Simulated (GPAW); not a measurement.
# CdO (Monteponite, Fm-3m): the O K absorption edge

What does one-electron theory with a core hole give for the O K edge of CdO (Monteponite, Fm-3m)?

Calculated with GPAW 26.7.0; X-ray absorption from dipole matrix elements to empty bands, plane-wave PAW LDA.

**1. The starting structure**

It takes space group Fm-3m (No. 225, cubic). Conventional cell: a = 4.699 Å, b = 4.699 Å, c = 4.699 Å, α = 90.00°, β = 90.00°, γ = 90.00°. Nearest to Cd lie 6 O at 2.35 Å. Nearest to O lie 6 Cd at 2.35 Å. Farther neighbours and most contacts between anions are not listed.

**2. The field without a hole**

A plain self-consistent run shows whether there is a gap, which decides the set-up of the core-hole run.

scf.py reads:

```python
import numpy as np
from ase import Atoms
from ase.parallel import parprint, paropen
from gpaw import GPAW, PW, FermiDirac, Mixer, MixerDif, setup_paths
from gpaw.test import gen
setup_paths.insert(0, '.')
gen('O', name='nch1s', xcname='LDA', corehole=(1, 0, 0), write_xml=True)
from gpaw.mpi import world
world.barrier()

atoms = Atoms('CdO',
    cell=[[0, 2.3495, 2.3495],
     [2.3495, 0, 2.3495],
     [2.3495, 2.3495, 0]],
    scaled_positions=[[0, 0, 0],
     [0.5, 0.5, 0.5]],
    pbc=True)
atoms.calc = calc = GPAW(legacy_gpaw=True, mode=PW(500, force_complex_dtype=True), xc='LDA', setups={1: 'nch1s'},
    kpts={'size': (9, 9, 9), 'gamma': True}, occupations=FermiDirac(0.05),
    charge=0, mixer=Mixer(0.1, 5, 50), maxiter=150,
    convergence={'density': 0.0001, 'eigenstates': 1e-6}, txt='scf.txt')
energy = atoms.get_potential_energy() + calc.get_reference_energy()
ef = calc.get_fermi_level()
out = dict(energy=energy, fermi=ef, forces=atoms.get_forces().tolist())
parprint(f'all-electron energy {energy:.4f} eV, Fermi level {ef:.4f} eV')
ev = np.array([[calc.get_eigenvalues(k, s) for k in range(len(calc.get_ibz_k_points()))] for s in range(calc.get_number_of_spins())])
out['homo'], out['lumo'], out['counts'] = ev[ev < ef].max(), ev[ev > ef].min(), sorted(set((ev < ef).sum((0, 2)).tolist()))
out['filled'] = (ev[:, 0] < ef).sum(1).tolist()
import json
with paropen('out.json', 'w') as f:
    json.dump(out, f)
```

The run is started by

```sh
OMP_NUM_THREADS=1 mpirun -n 4 gpaw python scf.py
```

Numbers of over 12 decimals in the logs are rounded to 6 here.

The log of the run:

```text
Input parameters:
  convergence: {density: 0.0001,
                eigenstates: 1e-06}
  kpts: {gamma: True,
         size: (9, 9, 9)}
  maxiter: 150
  mixer: {backend: pulay,
          beta: 0.1,
          method: separate,
          nmaxold: 5,
          weight: 50}
  mode: {ecut: 500.0,
         force_complex_dtype: True,
         name: pw}
  occupations: {fixmagmom: False,
                name: fermi-dirac,
                width: 0.05}
  setups: {1: nch1s}

Initialize ...

[... PAW data sets ...]

Reference energy: -154063.874720  # eV

Spin-paired calculation

[... convergence settings ...]
Symmetries present (total): 48
  [... symmetry matrices ...]

729 k-points: 9 x 9 x 9 Monkhorst-Pack grid
35 k-points in the irreducible part of the Brillouin zone
       k-points in crystal coordinates                weights
   0:     0.00000000    0.00000000    0.00000000          1/729
   1:     0.11111111    0.11111111    0.00000000          6/729
   2:     0.11111111    0.11111111    0.11111111          8/729
   3:     0.22222222    0.11111111    0.11111111         12/729
   4:     0.22222222    0.22222222    0.00000000          6/729
   5:     0.22222222    0.22222222    0.11111111         24/729
   6:     0.22222222    0.22222222    0.22222222          8/729
   7:     0.33333333    0.22222222    0.11111111         24/729
   8:     0.33333333    0.22222222    0.22222222         24/729
   9:     0.33333333    0.33333333   -0.33333333         12/729
          ...
  34:     0.44444444    0.44444444    0.44444444          8/729

Wave functions: Plane wave expansion
  Cutoff energy: 500.000 eV
  Number of coefficients (min, max): 644, 680
  Pulay-stress correction: 0.000000 eV/Ang^3 (de/decut=0.000000)
  Using FFTW library
  Wavefunction extrapolation:
    Improved wavefunction reuse through dual PAW basis

Occupation numbers: Fermi-Dirac:
  width: 0.0500  # eV

Eigensolver
   Davidson(niter=2)

Densities:
  Coarse grid: 18*18*18 grid
  Fine grid: 36*36*36 grid
  Total Charge: 0.000000

Density mixing:
  Method: separate
  Backend: pulay
  Linear mixing parameter: 0.1
  old densities: 5
  Width of damping distribution: 1.1
  Damping of long wavelength oscillations: 50

[... Hamiltonian set-up ...]
Number of atoms: 2
Number of atomic orbitals: 13
Number of bands in calculation: 13
Number of valence electrons: 18
Bands to converge: occupied

... initialized

Initializing position-dependent things.

Density initialized from atomic densities
Creating initial wave functions:
  13 bands from LCAO basis set

               O

       Cd

Atomic positions and initial magnetic moments

Positions:
   0 Cd     0.000000    0.000000    0.000000    ( 0.0000,  0.0000,  0.0000)
   1 O      2.349500    2.349500    2.349500    ( 0.0000,  0.0000,  0.0000)

Unit cell:
           periodic     x           y           z      points  spacing
  1. axis:    yes    0.000000    2.349500    2.349500    18     0.1507
  2. axis:    yes    2.349500    0.000000    2.349500    18     0.1507
  3. axis:    yes    2.349500    2.349500    0.000000    18     0.1507

  Lengths:   3.322695   3.322695   3.322695
  Angles:   60.000000  60.000000  60.000000

Effective grid spacing dv^(1/3) = 0.1645

iter:   1   -10.885237
iter:   2   -10.048489   -1.58  -1.00
iter:   3    -9.406941   -1.05  -1.12
iter:   4    -9.362376   -2.75  -1.45
iter:   5    -9.346394   -3.24  -1.80
iter:   6    -9.348543   -3.33  -2.89
iter:   7    -9.346823c  -3.49  -2.55
iter:   8    -9.346246c  -4.33  -2.72
iter:   9    -9.346188c  -5.43  -3.54
iter:  10    -9.346188c  -6.99c -4.60c

Converged after 10 iterations.

Dipole moment: (-0.000000, -0.000000, -0.000000) |e|*Ang

Energy contributions relative to reference atoms: (reference = -154063.874720)

Kinetic:        +19.699963
Potential:      -16.704301
External:        +0.000000
XC:             -12.342402
Entropy (-ST):   -0.000718
Local:           +0.000911
SIC:             +0.000000
--------------------------
Free energy:     -9.346547
Extrapolated:    -9.346188

Showing only first 2 kpts
 Kpt  Band  Eigenvalues  Occupancy
  0     7      4.59608    2.00000
  0     8      4.59611    2.00000
  0     9      5.46401    2.00000
  0    10     23.83520    0.00000

  1     7      4.54772    2.00000
  1     8      4.54774    2.00000
  1     9      7.06201    0.00000
  1    10     21.06089    0.00000

Fermi level: 6.18694

No gap
No difference between direct/indirect transitions

Forces in eV/Ang:
  0 Cd   -0.00000    0.00000    0.00000
  1 O    -0.00000    0.00000    0.00000
Scalar-relativistic atomic LDA calculation for O (Oxygen, Z=8)
Core hole in 1s state (1s occupation: 2.0)
300 radial gridpoints.
|------------------------------------------------|
|------------------------------------------------|
[... the atom generator's iteration count ...]

Energy contributions:
-------------------------
Kinetic:      +74.266897
XC:            -7.772280
Potential:   -141.018865
-------------------------
Total:        -74.524248

state      eigenvalue         ekin         rmax
-----------------------------------------------
1s^2.0 :   -18.772897    28.821965        0.130
2s^2.0 :    -0.872866     3.204810        0.874
2p^4.0 :    -0.337925     2.553337        0.813
-----------------------------------------------
(units: Bohr and Hartree)

Generating PAW setup
Kinetic energy of the core from tauc = 57.689706
Cutoffs:
rc(s)=1.300
rc(p)=1.130
rc(d)=1.170
rc(vbar)=1.300
rc(comp)=1.260
rc(nct)=1.300

Kinetic energy of the core states: 57.643930
Charge: 0.0
Core electrons: 2.0
Valence electrons: 6.0
Pseudo-core charge: 0.000776
Shape function alpha=6.299
Pseudo-electron charge 5.666261
state    eigenvalue         norm
--------------------------------
2s(2) :    -0.872866     1.079797
*s    :     0.127134
2p(4) :    -0.337925     0.876472
*p    :     0.662075
*d    :     0.000000
--------------------------------

Diagonalizing with gridspacing h=0.050

state   all-electron     PAW
-------------------------------
2s:      -0.872866    -0.873954
2p:      -0.337925    -0.341740
*d:                    0.050276
*f:                    0.077289
-------------------------------
all-electron energy -154073.2209 eV, Fermi level 6.1869 eV
```

The job ended after 5.2 s (4 MPI ranks of Intel Xeon Platinum 8488C (Sapphire Rapids), shared host; peak memory 0.16 GiB; 20 s of CPU time).

The mesh shows no gap, so the system is treated as a metal and the core electron is put at the Fermi level (neutral cell).

**3. Spectrum without a core hole, O atom 2**

Without a hole the spectrum is the empty density of states of the right symmetry on the absorber, weighted by matrix elements. It needs only the small cell and serves as the baseline. The data set with a hole of occupation 0 only carries the core orbital.

The absorber has 6 Cd at 2.35 Å (octahedral, site symmetry m-3m).

xas.py reads:

```python
import numpy as np
from ase import Atoms
from ase.parallel import parprint, paropen
from gpaw import GPAW, PW, FermiDirac, Mixer, MixerDif, setup_paths
from gpaw.test import gen
setup_paths.insert(0, '.')
gen('O', name='nch1s', xcname='LDA', corehole=(1, 0, 0), write_xml=True)
from gpaw.mpi import world
world.barrier()

atoms = Atoms('CdO',
    cell=[[0, 2.3495, 2.3495],
     [2.3495, 0, 2.3495],
     [2.3495, 2.3495, 0]],
    scaled_positions=[[0, 0, 0],
     [0.5, 0.5, 0.5]],
    pbc=True)
atoms.calc = calc = GPAW(legacy_gpaw=True, mode=PW(500, force_complex_dtype=True), xc='LDA', setups={1: 'nch1s'},
    kpts={'size': (12, 12, 12), 'gamma': True}, occupations=FermiDirac(0.1),
    charge=0, mixer=Mixer(0.1, 5, 50), maxiter=150,
    convergence={'density': 0.0001, 'eigenstates': 1e-6}, txt='scf.txt')
energy = atoms.get_potential_energy() + calc.get_reference_energy()
ef = calc.get_fermi_level()
out = dict(energy=energy, fermi=ef, forces=atoms.get_forces().tolist())
parprint(f'all-electron energy {energy:.4f} eV, Fermi level {ef:.4f} eV')
ev = np.array([[calc.get_eigenvalues(k, s) for k in range(len(calc.get_ibz_k_points()))] for s in range(calc.get_number_of_spins())])
out['homo'], out['lumo'], out['counts'] = ev[ev < ef].max(), ev[ev > ef].min(), sorted(set((ev < ef).sum((0, 2)).tolist()))
out['filled'] = (ev[:, 0] < ef).sum(1).tolist()

from ase.units import Ha
from gpaw.xas import dipole_matrix_elements
nb = int(calc.get_number_of_electrons() / 2) + 19
top = nb
nscf = calc.fixed_density(kpts={'size': (8, 8, 8), 'gamma': True},
    convergence={'eigenstates': 1.0}, txt='nscf.txt')
nscf.diagonalize_full_hamiltonian(nbands=nb)
cell = atoms.cell.array
ops = [cell.T @ U.T @ np.linalg.inv(cell.T) for U in nscf.wfs.kd.symmetry.op_scc]
E = np.arange(-25, 34, 0.1)
fwhm = np.interp(E, [4, 25], [0.9, 3.5])
Y, X, zero, highest = 0, 0, 1e9, 1e9
for spin in range(nscf.get_number_of_spins()):
    wfs = nscf.wfs
    mine = wfs.bd.get_slice()  # this rank's bands
    A = dipole_matrix_elements(wfs.setups[1])
    eps = np.zeros((wfs.kd.nibzkpts, nb))
    d = np.zeros((3, A.shape[1], wfs.kd.nibzkpts, nb), complex)
    for kpt in wfs.kpt_u:
        if kpt.s == spin and 1 in kpt.P_ani:
            eps[kpt.k, mine] = kpt.eps_n * Ha
            d[:, :, kpt.k, mine] = (kpt.weight * wfs.nspins / 2) ** 0.5 * np.inner(A, kpt.P_ani[1])
    world.sum(eps)
    world.sum(d)
    T = np.einsum('amkn,bmkn->abkn', d, d.conj()).real
    T = sum(np.einsum('ai,ijkn,bj->abkn', R, T, R) for R in ops) / len(ops)
    empty = eps > ef
    zero, highest = min(zero, eps[empty].min()), min(highest, eps[:, top - 1].min())
    lines = [(eps, T, empty)] if spin == 0 else lines + [(eps, T, empty)]
for eps, T, empty in lines:
    f = np.einsum('aakn->akn', T).reshape(3, -1)
    x = eps.ravel() - zero
    w = np.interp(x, E, fwhm) / 2.35482
    g = np.exp(-0.5 * ((E[:, None] - x) / w) ** 2) / (w * (2 * np.pi) ** 0.5)
    Y = Y + (f * empty.ravel()) @ g.T
    X = X + (f * ~empty.ravel()) @ g.T
out.update(E=E.round(2).tolist(), xas=Y.tolist(), xes=X.tolist(), zero=zero, valid=highest - zero, nk=len(eps), nb=nb)
for i in range(0, len(E), 10):
    parprint(f'{E[i]:7.2f}', *(f'{v:10.3e}' for v in Y[:, i]))
import json
with paropen('out.json', 'w') as f:
    json.dump(out, f)
```

The run is started by

```sh
OMP_NUM_THREADS=1 mpirun -n 4 gpaw python xas.py
```

The log of the run:

```text
Input parameters:
  convergence: {density: 0.0001,
                eigenstates: 1e-06}
  kpts: {gamma: True,
         size: (12, 12, 12)}
  maxiter: 150
  mixer: {backend: pulay,
          beta: 0.1,
          method: separate,
          nmaxold: 5,
          weight: 50}
  mode: {ecut: 500.0,
         force_complex_dtype: True,
         name: pw}
  occupations: {fixmagmom: False,
                name: fermi-dirac,
[...]
*p    :     0.662075
*d    :     0.000000
--------------------------------

Diagonalizing with gridspacing h=0.050

state   all-electron     PAW
-------------------------------
2s:      -0.872866    -0.873954
2p:      -0.337925    -0.341740
*d:                    0.050276
*f:                    0.077289
-------------------------------
all-electron energy -154073.2168 eV, Fermi level 6.2995 eV
[...]
32.00  6.958e-05  6.958e-05  6.958e-05
  33.00  8.651e-05  8.651e-05  8.651e-05
[key lines of the parts left out:]
Converged after 10 iterations.
Dipole moment: (-0.000000, -0.000000, -0.000000) |e|*Ang
Free energy:     -9.344179
Fermi level: 6.29951
```

The job ended after 19 s (4 MPI ranks; peak memory 0.22 GiB; 74 s of CPU time).

The O K spectrum, O atom 2, no core hole (energy from the lowest empty level; intensity scaled to a mean of 1 over the first 20 eV):

```csv
E (eV),intensity
-2.0,0.00
-1.4,0.00
-0.8,0.01
-0.2,0.11
0.4,0.17
1.0,0.26
1.6,0.58
2.2,0.61
2.8,1.35
3.4,1.68
4.0,2.09
4.6,1.91
5.2,1.56
5.8,1.64
6.4,1.79
7.0,2.45
7.6,2.78
8.2,2.37
8.8,1.74
9.4,1.18
10.0,0.88
10.6,0.94
11.2,1.14
11.8,1.16
12.4,0.92
13.0,0.61
13.6,0.41
14.2,0.34
14.8,0.31
15.4,0.28
16.0,0.26
16.6,0.24
17.2,0.23
17.8,0.25
18.4,0.28
19.0,0.33
19.6,0.38
20.2,0.44
20.8,0.52
21.4,0.66
22.0,0.86
22.6,1.13
23.2,1.40
23.8,1.62
24.4,1.74
25.0,1.72
25.6,1.59
26.2,1.39
26.8,1.16
27.4,0.94
28.0,0.74
28.6,0.58
29.2,0.48
29.8,0.46
30.4,0.50
31.0,0.60
31.6,0.74
```

Main maxima below 24 eV (height): 4.2 eV (2.22), 7.5 eV (2.78) and 11.5 eV (1.19). A K edge sees empty p states on the absorber.

The same matrix elements for filled bands give the O K emission of O atom 2 (ground-state approximation; energy from the lowest empty level, largest value 1):

```csv
E (eV),emission
-24.00,0.00
-23.25,0.00
-22.50,0.00
-21.75,0.00
-21.00,0.00
-20.25,0.00
-19.50,0.00
-18.75,0.00
-18.00,0.00
-17.25,0.00
-16.50,0.00
-15.75,0.00
-15.00,0.00
-14.25,0.00
-13.50,0.00
-12.75,0.00
-12.00,0.00
-11.25,0.00
-10.50,0.00
-9.75,0.00
-9.00,0.01
-8.25,0.17
-7.50,0.23
-6.75,0.05
-6.00,0.00
-5.25,0.09
-4.50,0.55
-3.75,0.45
-3.00,0.69
-2.25,1.00
-1.50,0.92
-0.75,0.36
0.00,0.01
0.75,0.00
1.50,0.00
2.25,0.00
3.00,0.00
```

Emission maxima: -7.8 eV (0.28), -4.4 eV (0.59) and -2.2 eV (1.00).

**4. Supercell without a hole, the energy reference**

The photon energy needs a difference of total energies, so the cell and mesh of the coming hole run are first run without a hole.

Edit scf.py of step 2 so:

```diff
@@ -10,11 +10,21 @@
 
-atoms = Atoms('CdO',
-    cell=[[0, 2.3495, 2.3495],
-     [2.3495, 0, 2.3495],
-     [2.3495, 2.3495, 0]],
+atoms = Atoms('Cd6O6',
+    cell=[[2.3495, 4.699, 2.3495],
+     [4.699, -2.3495, -2.3495],
+     [-2.3495, 4.699, -2.3495]],
     scaled_positions=[[0, 0, 0],
-     [0.5, 0.5, 0.5]],
+     [0.5, 0.33333333, 0.16666667],
+     [0, 0.66666667, 0.33333333],
+     [0, 0.33333333, 0.66666667],
+     [0.5, 0.66666667, 0.83333333],
+     [0.5, 0, 0.5],
+     [0.75, 0, 0.75],
+     [0.25, 0.33333333, 0.91666667],
+     [0.75, 0.66666667, 0.08333333],
+     [0.75, 0.33333333, 0.41666667],
+     [0.25, 0.66666667, 0.58333333],
+     [0.25, 0, 0.25]],
     pbc=True)
-atoms.calc = calc = GPAW(legacy_gpaw=True, mode=PW(500, force_complex_dtype=True), xc='LDA', setups={1: 'nch1s'},
-    kpts={'size': (9, 9, 9), 'gamma': True}, occupations=FermiDirac(0.05),
+atoms.calc = calc = GPAW(legacy_gpaw=True, mode=PW(500, force_complex_dtype=True), xc='LDA', setups={6: 'nch1s'},
+    kpts={'size': (4, 4, 4), 'gamma': True}, occupations=FermiDirac(0.1),
     charge=0, mixer=Mixer(0.1, 5, 50), maxiter=150,
```

The run is started by

```sh
OMP_NUM_THREADS=1 mpirun -n 4 gpaw python scf.py
```

The log of the run:

```text
Input parameters:
  convergence: {density: 0.0001,
                eigenstates: 1e-06}
  kpts: {gamma: True,
         size: (4, 4, 4)}
  maxiter: 150
  mixer: {backend: pulay,
          beta: 0.1,
          method: separate,
          nmaxold: 5,
          weight: 50}
  mode: {ecut: 500.0,
         force_complex_dtype: True,
         name: pw}
  occupations: {fixmagmom: False,
                name: fermi-dirac,
[...]
2s(2) :    -0.872866     1.079797
*s    :     0.127134
2p(4) :    -0.337925     0.876472
*p    :     0.662075
*d    :     0.000000
--------------------------------

Diagonalizing with gridspacing h=0.050

state   all-electron     PAW
-------------------------------
2s:      -0.872866    -0.873954
2p:      -0.337925    -0.341740
*d:                    0.050276
*f:                    0.077289
-------------------------------
all-electron energy -924439.3104 eV, Fermi level 6.3331 eV
[key lines of the parts left out:]
Converged after 11 iterations.
Dipole moment: (-0.000003, 0.000000, -0.000003) |e|*Ang
Free energy:    -56.070275
Fermi level: 6.33307
```

Elapsed: 34 s, on 4 MPI ranks; peak memory 0.28 GiB.

Reference energy: -924439.310 eV with the cores included.

(Part 1 of 2 ends here.)

[Banner, clock and machine lines of the logs are left out without a mark of their own.]

[Logs are printed without paths, hosts, clocks, repeated set-up lines and the standing remarks that a program may print on its own settings, such as how far it seeks lower states.]

[Hosts, paths, dates, database ids (printed as entryN), source tags and the programs' standing remarks are cut or masked in the printed files.]

[Lists of maxima count a maximum above −3 eV only where it reaches 4 % of the highest in the window and stands out from its surroundings by 2 % of it (1.5 % where it reaches 55 %); shoulders and weaker maxima are passed over, and of the rest the first, up to two pre-edge ones and the few strongest are named.]
